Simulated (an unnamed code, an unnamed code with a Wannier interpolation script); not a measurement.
**SnS (Pnma): quasiparticle bands by Wannier interpolation**

G0W0 gives levels on a mesh alone; what do the bands of SnS (Pnma) look like between the points?

Program: the unnamed code. Level of theory: PBE, Wannier functions and G0W0, plane waves, PAW. Results are calculated unless marked as measured.

**What was measured.**

- Gap 1.16 eV: fundamental indirect gap E0 (VBM on Gamma-X to CBM on Gamma-Y); x-polarised optical absorption, Tauc plot; 20 K; bulk crystal (exfoliated Bridgman single crystal, intrinsic p-type) (“Linear dichroism of the optical properties of SnS and SnSe van der Waals crystals”, 2024, arxiv:2409.17412).

- Gap 1.09 eV: fundamental indirect gap at room temperature; optical absorption; 300 K; bulk crystal (exfoliated Bridgman single crystal) (“Linear dichroism of the optical properties of SnS and SnSe van der Waals crystals”, 2024, arxiv:2409.17412).

- Gap 1.07 eV: experimental band gap of bulk SnS, quoted; ceramic (bulk SnS from earlier work) (quoted in “Enhanced Thermoelectric Performance of Tin(II) Sulfide Thin Films Prepared by Aerosol Assisted Chemical Vapor Deposition”, 2023, pmc:10131136).

- Gap 1.28 eV: direct optical gap for light polarized along zigzag (x), Gamma-X valley, Tauc plot; polarized reflection/transmission, direct Tauc plot; 300 K; bulk crystal (“Accessing valley degree of freedom in bulk Tin(II) sulfide at room temperature”, 2018, pmc:5899090).

- Gap 1.29 eV: direct gap from Tauc plot, p-type film, Tsub 333 C; UV-Vis-IR transmittance, Tauc plot; film (RF-sputtered Cl-containing p-type film without S plasma, 190 nm) on SiO2 glass (“n-type electrical conduction in SnS thin films”, 2021, arxiv:2107.05280).

This is a selection; 5 further reports are not listed.

### Step 1. The structure

The structure is orthorhombic, space group Pnma (No. 62). The conventional cell has a = 11.200 Å, b = 3.987 Å, c = 4.334 Å, α = 90.00°, β = 90.00°, γ = 90.00°. Nearest to Sn lie 3 S at 2.63 to 2.67 Å. Nearest to S lie 3 Sn at 2.63 to 2.67 Å. Farther neighbours and most contacts between anions are not listed.

As a file:

```cif
data_structure
_symmetry_space_group_name_H-M 'P 1'
_symmetry_Int_Tables_number 1
_cell_length_a 11.2000
_cell_length_b 3.9870
_cell_length_c 4.3340
_cell_angle_alpha 90.000
_cell_angle_beta 90.000
_cell_angle_gamma 90.000
_cell_volume 193.53
loop_
_atom_site_label
_atom_site_type_symbol
_atom_site_fract_x
_atom_site_fract_y
_atom_site_fract_z
_atom_site_occupancy
Sn1 Sn 0.11940 0.25000 0.11980 1
Sn2 Sn 0.38060 0.75000 0.61980 1
Sn3 Sn 0.61940 0.25000 0.38020 1
Sn4 Sn 0.88060 0.75000 0.88020 1
S5 S 0.85080 0.25000 0.47930 1
S6 S 0.64920 0.75000 0.97930 1
S7 S 0.35080 0.25000 0.02070 1
S8 S 0.14920 0.75000 0.52070 1
```

The cell and positions come from the Crystallography Open Database and are kept as given unless a step says otherwise. The default PAW set here is soft_2. Its files were made with PBE.

### Step 2. PBE bands

Levels along a band path, at the cheap level, show where the edges lie and whether the meshes to come will hold them.

This step: DFT, PBE, plane waves, PAW.

input.yaml reads:

```yaml
crystal:
  lattice:
    - [11.2, 0.0, 0.0]
    - [0.0, 3.987, 0.0]
    - [0.0, 0.0, 4.334]
  atoms:
    - { symbol: Sn, position: [0.1194, 0.25, 0.1198] }
    - { symbol: Sn, position: [0.3806, 0.75, 0.6198] }
    - { symbol: Sn, position: [0.6194, 0.25, 0.3802] }
    - { symbol: Sn, position: [0.8806, 0.75, 0.8802] }
    - { symbol: S, position: [0.8508, 0.25, 0.4793] }
    - { symbol: S, position: [0.6492, 0.75, 0.9793] }
    - { symbol: S, position: [0.3508, 0.25, 0.0207] }
    - { symbol: S, position: [0.1492, 0.75, 0.5207] }
kpoints:
  mp_grid: { grid: [2, 4, 4] }
  band_path:
    path:
      - [[0.0, 0.0, 0.0], [0.5, 0.0, 0.0], [0.5, 0.5, 0.0], [0.0, 0.5, 0.0], [0.0, 0.0, 0.0], [0.0, 0.0, 0.5], [0.5, 0.0, 0.5], [0.5, 0.5, 0.5], [0.0, 0.5, 0.5], [0.0, 0.0, 0.5]]
      - [[0.5, 0.0, 0.0], [0.5, 0.0, 0.5]]
      - [[0.0, 0.5, 0.0], [0.0, 0.5, 0.5]]
      - [[0.5, 0.5, 0.0], [0.5, 0.5, 0.5]]
    npoints: 10
hamiltonian:
  xc: pbe
scf:
  occupations: { method: fermi_dirac, width: 0.02 }
  n_extra_bands: 102
output:
  eigenvalues: true
  fatbands: true
  write_density: true
  write_potential: true
  elf: true
  volumetric_format: npy
```

The run is started by

```
$ dft run input.yaml --threads 3 --pin off --max-ram 92160MiB --backend cuda --events-out ev --progress --plain --runs-dir out --devices 1 --max-vram 13GiB  # rebuilt from the run's record
```

Numbers of over 12 decimals in the logs are rounded to 6 here.

Output:

```text
scf.n_extra_bands = 102 over 40 filled bands (N_el = 80.0): the run solves 142 bands
GPUs: using 1 of 1 available (devices: 1).
Engine: dft, x86_64-unknown-linux-gnu
Pseudopotentials: kind: paw
Pseudopotential: Sn, paw, valence charge 14, recommended cutoff 420 eV (normal), Sn.paw
Pseudopotential: S, paw, valence charge 6, recommended cutoff 420 eV (normal), S.paw
Functional definition: PBE
  parameter kappa = 0.804
  parameter beta = 0.066725
  exchange = pbe_x(kappa = kappa, mu = beta*pi^2/3)
  correlation = pbe_c(beta = beta)
device memory: the entry about to start is reckoned to put 6.1 GiB on a device that reports 54.2 GiB free (of which the cap on the GPU budget leaves the run 13.0 GiB)
GPU FFT provider: cuFFT
GPU libraries: cuBLAS 13.8.2, cuFFT 12.4.0, cuSOLVER 12.3.4
Crystal: 8 atoms, lattice volume = 193.532 Å³
Basis set: ecut = 420 eV, 3783 PW (Γ)
Bands: 142, of which v1, the nominal top of the filled ones, is band 40 counted from 1 (39 counted from 0)
Symmetry: 8 space group operations
Space group: Pnma (ITA 62), of the structure as read, at distance tolerance 5.8e-5 Å
k-points: 18 of 32
Non-local potential: Sn, projectors of the file, l = 0: 2, l = 1: 2, l = 2: 2, l = 3: 2
Non-local potential: S, projectors of the file, l = 0: 2, l = 1: 2, l = 2: 2
PAW form: soft (Blöchl's): semilocal exchange-correlation on the pseudo side does not see the compensation charge
PAW one-centre angular grid: Sn, 590 points (default); XC on 64 Gauss nodes
PAW one-centre angular grid: S, 110 points (default); XC on 64 Gauss nodes
Initial density: superposition of atomic densities (neutral atoms: chi_scale 0, normalization atom), corrected by the library's trained network
Initial wavefunctions: pseudopotential atomic-orbital guess
GPU buffer pool allocated for 60750 grid points (all kernels)
GPU transforms: local potential and band sums: pruned to the plane-wave sphere, on 75×27×30
Functional: x = pbe(κ = 0.804, μ = 0.219515), c = pbe(β = 0.066725)
SCF iter   1: F=—  HF=-27708.697125 eV  |F-HF|=—  |Δ(HF+E_count)|=         —  Δρ=1.53e-3  dr2=7.11e-3  ethr=1.77e-3  ⟨swp⟩=6.1  Hψ=13317  notcnv=0  defer=959
preconditioner: auto → Resta (q_TF=auto, 2.355 Å⁻¹)  ε∞=1.6  [insulator: Δε(μ)=0.979 eV  Ē_g=31.091 eV  σ=0.020 eV  W_gap=1.00  n_scr=48 (ndim 8)  ℏωp=23.9 eV  f_vac=0.000  D(μ)=0.00/eV (n_scr^D=0)  ε∞_Penn≈1.6]
SCF iter   2: F=—  HF=-27708.694363 eV  |F-HF|=—  |Δ(HF+E_count)|=   2.76e-3  Δρ=8.51e-4  dr2=1.90e-3  ethr=8.88e-6  ⟨swp⟩=2.9  Hψ=3751  notcnv=0  defer=1619
SCF iter   3: F=—  HF=-27708.694620 eV  |F-HF|=—  |Δ(HF+E_count)|=   2.58e-4  Δρ=4.46e-4  dr2=4.60e-4  ethr=2.38e-6  ⟨swp⟩=2.4  Hψ=1340  notcnv=0  defer=1619
SCF iter   4: F=—  HF=-27708.694813 eV  |F-HF|=—  |Δ(HF+E_count)|=   1.93e-4  Δρ=2.08e-4  dr2=1.16e-4  ethr=5.75e-7  ⟨swp⟩=2.1  Hψ=1094  notcnv=0  defer=1619
SCF iter   5: F=—  HF=-27708.694482 eV  |F-HF|=—  |Δ(HF+E_count)|=   3.31e-4  Δρ=6.61e-5  dr2=1.32e-5  ethr=1.45e-7  ⟨swp⟩=2.1  Hψ=1150  notcnv=0  defer=1619
SCF iter   6: F=—  HF=-27708.694847 eV  |F-HF|=—  |Δ(HF+E_count)|=   3.64e-4  Δρ=2.06e-5  dr2=1.26e-6  ethr=1.65e-8  ⟨swp⟩=2.9  Hψ=1534  notcnv=0  defer=1619
SCF iter   7: F=-27708.694846 eV  HF=-27708.694846 eV  |F-HF|=1.31e-8  |Δ(HF+E_count)|=   1.92e-7  Δρ=3.68e-6  dr2=2.18e-8  ethr=1.25e-10  ⟨swp⟩=13.9  Hψ=20373  notcnv=0
SCF 1 converged in 7 iterations: F = -27708.694846 eV  dr2 = 2.18e-8
[...]
device memory: the entry about to start is reckoned to put 5.4 GiB on a device that reports 59.0 GiB free (of which the cap on the GPU budget leaves the run 13.0 GiB)
NSCF: frozen V_eff on 124 k-points
SCF converged after 7 iterations
Free energy (F): -27708.694846 eV
Harris-Foulkes:  -27708.694846 eV  (|F-HF|=1.31e-8)
Internal energy: -27708.694846 eV  (E = F + TS)
E sigma→0 (E₀):  -27708.694846 eV
Fermi energy:    8.735184 eV
--- Per-component energies (eV) ---
  E_band       = -404.480067
  E_kinetic    = 1169.137906
  E_local      = -4299.750989  (includes V_loc(G=0)·N_el)
  E_nonlocal   = -16.120933
  E_hartree    = 2451.351744
  E_xc         = -1921.409779
  E_vxc        = -736.144249  (∫ρ·V_xc dr)
  E_paw        = -18936.432150  (= ΣΔE_a)
  E_vpaw       = -1424.299902  (= ΣTr[D̂ρ^β])
  E_aug_tail   = 0.000005  (compensation charges beyond the density's cutoff)
  E_ewald      = -6155.470652
  E_smearing   = -0.000000  (= −TS)
  E_closure    = -0.000000  (closes the sum)
  Σ components = -27708.694846   (vs F -27708.694846, Δ=0.00e0)
--- Band table (eV; the first three rows and the last of 18) ---
  k-point 0: bands = [... 36 lower, 6.3686, 7.0867, 7.4820, 7.7446, 9.2216, 11.2101, 11.2568, 11.3265, ... 98 higher]
  k-point 1: bands = [... 36 lower, 6.9298, 7.1258, 7.7107, 8.0020, 9.6840, 9.7823, 10.7687, 10.8885, ... 98 higher]
  k-point 2: bands = [... 36 lower, 7.3062, 7.3062, 8.1938, 8.1938, 9.7886, 9.7886, 10.2701, 10.2701, ... 98 higher]
  k-point 17: bands = [... 36 lower, 6.6208, 6.6208, 6.6208, 6.6208, 10.9260, 10.9260, 10.9260, 10.9260, ... 98 higher]
```

It took 15 s on 1 × NVIDIA H100 80GB HBM3 (shared by 6 runs) with 3 threads of AMD EPYC 7R13 (Zen 3), shared host; peak memory 1.2 GiB; 27 s of CPU time.

Numbers from this step:

- filled bands: 40
- gap: 0.8026 eV
- valence top at: k = (0.000, 0.000, 0.450)
- conduction bottom at: k = (0.000, 0.300, 0.000)
- least direct gap: 0.9333 eV

The gap is indirect, with the least direct gap 0.13 eV higher.

The electronic bands at the labelled points (eV, zero at the top of the highest nominally filled band):

```csv
point,band 37,band 38,band 39,band 40,band 41,band 42,band 43,band 44
Γ,-1.93,-1.21,-0.82,-0.56,0.92,2.91,2.96,3.02
halfway,-1.99,-1.76,-0.75,-0.58,1.61,2.72,2.79,3.13
X,-2.15,-2.15,-0.65,-0.65,2.64,2.64,2.69,2.69
halfway,-1.68,-1.68,-0.55,-0.55,1.78,1.78,2.73,2.73
S,-1.11,-1.11,-1.11,-1.11,1.63,1.63,1.63,1.63
halfway,-1.11,-1.11,-1.01,-1.01,1.38,1.38,1.72,1.72
Y,-1.04,-1.04,-0.95,-0.95,1.25,1.25,1.65,1.65
halfway,-1.76,-0.86,-0.80,-0.27,1.15,1.41,2.52,2.63
Γ,-1.93,-1.21,-0.82,-0.56,0.92,2.91,2.96,3.02
halfway,-1.37,-1.18,-0.59,-0.30,1.38,1.48,2.47,2.59
Z,-1.00,-1.00,-0.11,-0.11,1.49,1.49,1.97,1.97
halfway,-0.87,-0.87,-0.08,-0.08,1.44,1.44,1.97,1.97
U,-0.79,-0.79,-0.07,-0.07,1.44,1.44,1.92,1.92
halfway,-1.73,-1.73,-1.29,-1.29,2.48,2.48,3.16,3.16
R,-1.68,-1.68,-1.68,-1.68,2.62,2.62,2.62,2.62
halfway,-2.13,-2.13,-1.49,-1.49,2.66,2.66,2.84,2.84
T,-2.43,-2.43,-1.49,-1.49,2.79,2.79,2.97,2.97
halfway,-1.59,-1.59,-0.95,-0.95,1.62,1.62,3.14,3.14
Z,-1.00,-1.00,-0.11,-0.11,1.49,1.49,1.97,1.97
jump to X,-2.15,-2.15,-0.65,-0.65,2.64,2.64,2.69,2.69
halfway,-1.19,-1.19,-0.77,-0.77,2.02,2.02,2.83,2.83
U,-0.79,-0.79,-0.07,-0.07,1.44,1.44,1.92,1.92
jump to Y,-1.04,-1.04,-0.95,-0.95,1.25,1.25,1.65,1.65
halfway,-2.23,-2.23,-0.95,-0.95,1.41,1.41,2.92,2.92
T,-2.43,-2.43,-1.49,-1.49,2.79,2.79,2.97,2.97
jump to S,-1.11,-1.11,-1.11,-1.11,1.63,1.63,1.63,1.63
```

ELF in the ac plane at fractional y = 0.250, with atoms of Sn and S within 0.2 Å of it. It is the smooth field of the valence electrons, not physical close to the nuclei.

Values, 7 rows by 16 columns, each cell a mean:
```
0.48 0.43 0.34 0.31 0.74 0.61 0.75 0.52 0.05 0.04 0.05 0.03 0.05 0.11 0.09 0.10
0.15 0.29 0.19 0.11 0.42 0.67 0.55 0.17 0.10 0.21 0.14 0.08 0.34 0.59 0.46 0.13
0.04 0.04 0.05 0.03 0.07 0.17 0.12 0.09 0.43 0.45 0.34 0.28 0.71 0.69 0.76 0.46
0.08 0.12 0.12 0.06 0.04 0.06 0.06 0.17 0.49 0.20 0.15 0.33 0.80 0.25 0.64 0.65
0.21 0.28 0.25 0.16 0.26 0.50 0.39 0.18 0.40 0.12 0.07 0.27 0.73 0.76 0.85 0.47
0.38 0.14 0.10 0.26 0.68 0.82 0.85 0.41 0.24 0.29 0.25 0.18 0.34 0.62 0.51 0.19
0.47 0.15 0.10 0.32 0.80 0.28 0.67 0.64 0.10 0.15 0.15 0.08 0.05 0.09 0.07 0.18
```
Columns run along a (11.2 Å), rows up along c (4.3 Å). Atoms in or near the plane, at fractional coordinates: Sn at (0.12, 0.12), Sn at (0.62, 0.38), S at (0.85, 0.48), S at (0.35, 0.02).

Valence density in the ac plane at fractional y = 0.250, with atoms of Sn and S within 0.2 Å of it. It is the smooth field of the valence electrons, not physical close to the nuclei.

Ten steps, logarithmic in the rise over the least value, from '_' (0 e/Å³) to '@' (13 e/Å³), each cell a mean:
```
..::--==++--::::--==========::..________________________________
__....::::......::--======--..__________________________________
________________....::::::....____________________....::::..____
____________________......__________........____..::------::..__
________________________________....::----::....::--======--::__
________________________________..--++****++--::--====::====::..
______......____________________::==##@@@@##==::--====--====--..
__..::----::..______......______::==##@@@@%%==::::--======--::..
..::==****++--....::::::::....__..--++##%%**--::..::------::....
..--**@@@@##==::::--======--::......--====--::..__....::....____
::==##@@@@%%==::--==========::..____....::..____________________
..--**%%%%**==::--====..====--..________________________________
```
Columns run along a (11.2 Å), rows up along c (4.3 Å). Atoms in or near the plane, at fractional coordinates: Sn at (0.12, 0.12), Sn at (0.62, 0.38), S at (0.85, 0.48), S at (0.35, 0.02).

### Step 3. Wannier functions (S:3p Sn:5s Sn:5p) on 4×8×8

Localised functions give a small Hamiltonian that interpolates between mesh points at no cost.

This step: maximally localised Wannier functions, PBE, plane waves, PAW.

input.yaml, the sections that differ from step 2:

```yaml
kpoints:
  mp_grid: { grid: [2, 4, 4] }
scf:
  occupations: { method: fixed }
  n_extra_bands: 102
output:
  wannier:
    kmesh: [4, 8, 8]
    projections:
      - { species: S, l: p, shell: 3 }
      - { species: Sn, l: s, shell: 5 }
      - { species: Sn, l: p, shell: 5 }
    minimise: true
    write_hr: true
    seedname: w
    conv_tol: 1.0e-07
    max_iter: 4000
    disentanglement:
      window: [-0.03, 15.84]
      frozen_window: [-0.03, 11.8]
      conv_tol: 1.0e-08
# crystal, hamiltonian: as in step 2
```

Output:

```text
[...]
GPUs: using 1 of 1 available (devices: 1).
[...]
GPU FFT provider: cuFFT
GPU libraries: cuBLAS 13.8.2, cuFFT 12.4.0, cuSOLVER 12.3.4
Crystal: 8 atoms, lattice volume = 193.532 Å³
Basis set: ecut = 420 eV, 3783 PW (Γ)
Bands: 142, of which v1, the nominal top of the filled ones, is band 40 counted from 1 (39 counted from 0)
Symmetry: 8 space group operations
[...]
k-points: 18 of 32
[...]
GPU buffer pool allocated for 60750 grid points (all kernels)
[...]
SCF iter   1: F=—  HF=-27708.697295 eV  |F-HF|=—  |Δ(HF+E_count)|=         —  Δρ=1.50e-3  dr2=6.39e-3  ethr=1.77e-3  ⟨swp⟩=5.0  Hψ=8782  notcnv=0  defer=1788
[...]
SCF iter   6: F=-27708.694846 eV  HF=-27708.694846 eV  |F-HF|=6.00e-9  |Δ(HF+E_count)|=   8.27e-7  Δρ=4.35e-6  dr2=3.84e-8  ethr=1.25e-10  ⟨swp⟩=16.4  Hψ=25152  notcnv=0
SCF 1 converged in 6 iterations: F = -27708.694846 eV  dr2 = 3.84e-8
[...]
NSCF: frozen V_eff on 18 k-points
the band table was solved once the SCF had ended and its energy, with any forces and stress, was formed, with the checks that follow a solve (9619 applications of the Hamiltonian). They found nothing against the state; the energy, forces and stress were not computed again (output.eigenvalues in the input reference)
[...]
the Wannier pass solved 79 of the 256 points of its mesh, and has the states at the others by symmetry: states obtained by the crystal's operations at points that were solved too leave a residual of 4.62e-13 eV (read by the count's bands and the next), within 1.11e-5 eV
SCF converged after 6 iterations
Free energy (F): -27708.694846 eV
[...]
Internal energy: -27708.694846 eV  (E = F + TS)
E sigma→0 (E₀):  -27708.694846 eV
Fermi energy:    8.232190 eV
[...]
--- Band table (eV; the first three rows and the last of 18) ---
  k-point 0: bands = [... 36 lower, 6.3686, 7.0867, 7.4820, 7.7446, 9.2216, 11.2101, 11.2567, 11.3265, ... 98 higher]
  k-point 1: bands = [... 36 lower, 6.9298, 7.1258, 7.7107, 8.0020, 9.6840, 9.7823, 10.7687, 10.8885, ... 98 higher]
  k-point 2: bands = [... 36 lower, 7.3062, 7.3062, 8.1939, 8.1939, 9.7887, 9.7887, 10.2701, 10.2701, ... 98 higher]
  k-point 17: bands = [... 36 lower, 6.6209, 6.6209, 6.6209, 6.6209, 10.9260, 10.9260, 10.9260, 10.9260, ... 98 higher]
Wannier search: line search 1 of at most 4000: gauge-dependent spread (as the search counts it) 16.6567958 Å², largest recent change 2.7e0 Å² and fall left 1.3e-2 Å² against conv_tol 1.0e-7 Å², 0 stops escaped
```

Elapsed: 21 s, on 1 × NVIDIA H100 80GB HBM3 (shared by 6 runs) with 3 threads; peak memory 1.6 GiB; 34 s of CPU time.

This step gave:

```
gauge-invariant spread     : 65.70 Å²
diagonal spread            : 0.3379 Å²
off-diagonal spread        : 8.164 Å²
total spread               : 74.21 Å²
least projectability       : 0.3416
localisation steps         : 43
disentanglement steps      : 113
r.m.s. interpolation error : 0.001412 eV
r.m.s. error near the gap  : 0.001934 eV
```

Near the gap the model misses directly solved bands by 1.9 meV r.m.s. and by 24 meV at most in the window tested. This tests the starting bands, not the corrections carried with them.

Wannier functions, by row:

```csv
function,x (Å),y (Å),z (Å),spread (Å²),nearest atom,distance (Å)
1,9.51,0.933,2.046,1.839,S5,0.074
2,9.601,0.997,2.137,2,S5,0.093
3,9.51,1.061,2.046,1.839,S5,0.074
4,7.29,3.054,4.213,1.839,S6,0.074
5,7.199,2.99,4.304,2,S6,0.093
6,7.29,2.926,4.213,1.839,S6,0.074
7,3.91,0.933,0.121,1.839,S7,0.074
8,4.001,0.997,0.03,2,S7,0.093
9,3.91,1.061,0.121,1.839,S7,0.074
10,1.69,3.054,2.288,1.839,S8,0.074
11,1.599,2.99,2.197,2,S8,0.093
12,1.69,2.926,2.288,1.839,S8,0.074
13,1.862,0.997,1.012,3.487,Sn1,0.72
14,3.738,2.99,3.179,3.487,Sn2,0.72
15,7.462,0.997,1.155,3.487,Sn3,0.72
16,9.338,2.99,3.322,3.487,Sn4,0.72
17,1.431,0.346,0.08,3.041,Sn1,0.79
18,0.641,0.997,0.879,3.305,Sn1,0.784
19,1.431,1.647,0.08,3.041,Sn1,0.79
20,4.169,3.641,2.247,3.041,Sn2,0.79
21,4.959,2.99,3.046,3.305,Sn2,0.784
22,4.169,2.34,2.247,3.041,Sn2,0.79
23,7.031,1.647,2.087,3.041,Sn3,0.79
24,6.241,0.997,1.288,3.305,Sn3,0.784
25,7.031,0.346,2.087,3.041,Sn3,0.79
26,9.769,3.641,4.254,3.041,Sn4,0.79
27,10.56,2.99,3.455,3.305,Sn4,0.784
28,9.769,2.34,4.254,3.041,Sn4,0.79
```

Frozen up to 3.50 eV; above it the model need not follow the bands. Electronic bands along the path, in eV, zero at the valence-band top:

(Unchanged from step 2.)

The same for Kohn-Sham, solved directly:

```csv
point,band 37,band 38,band 39,band 40,band 41,band 42,band 43,band 44
Γ,-1.93,-1.21,-0.82,-0.56,0.92,2.91,2.96,3.02
X,-2.15,-2.15,-0.65,-0.65,2.64,2.64,2.69,2.69
S,-1.11,-1.11,-1.11,-1.11,1.63,1.63,1.63,1.63
Y,-1.04,-1.04,-0.95,-0.95,1.25,1.25,1.65,1.65
Γ,-1.93,-1.21,-0.82,-0.56,0.92,2.91,2.96,3.02
Z,-1.00,-1.00,-0.11,-0.11,1.49,1.49,1.97,1.97
U,-0.79,-0.79,-0.07,-0.07,1.44,1.44,1.92,1.92
R,-1.68,-1.68,-1.68,-1.68,2.62,2.62,2.62,2.62
T,-2.43,-2.43,-1.49,-1.49,2.79,2.79,2.97,2.97
Z,-1.00,-1.00,-0.11,-0.11,1.49,1.49,1.97,1.97
X,-2.15,-2.15,-0.65,-0.65,2.64,2.64,2.69,2.69
U,-0.79,-0.79,-0.07,-0.07,1.44,1.44,1.92,1.92
Y,-1.04,-1.04,-0.95,-0.95,1.25,1.25,1.65,1.65
T,-2.43,-2.43,-1.49,-1.49,2.79,2.79,2.97,2.97
```

(Continued in part 2 of 3.)

[Paths, hosts, dates, memory and timing lines, banners, echoed tables and standing remarks are left out of the program output.]

[Logs are printed without paths, hosts, clocks, repeated set-up lines and the standing remarks that a program may print on its own settings, such as how far it seeks lower states.]

[Runs of the session that timed out or met a known fault of the program may be left out.]

[Hosts, paths, dates, database ids (printed as entryN), source tags and the programs' standing remarks are cut or masked in the printed files.]
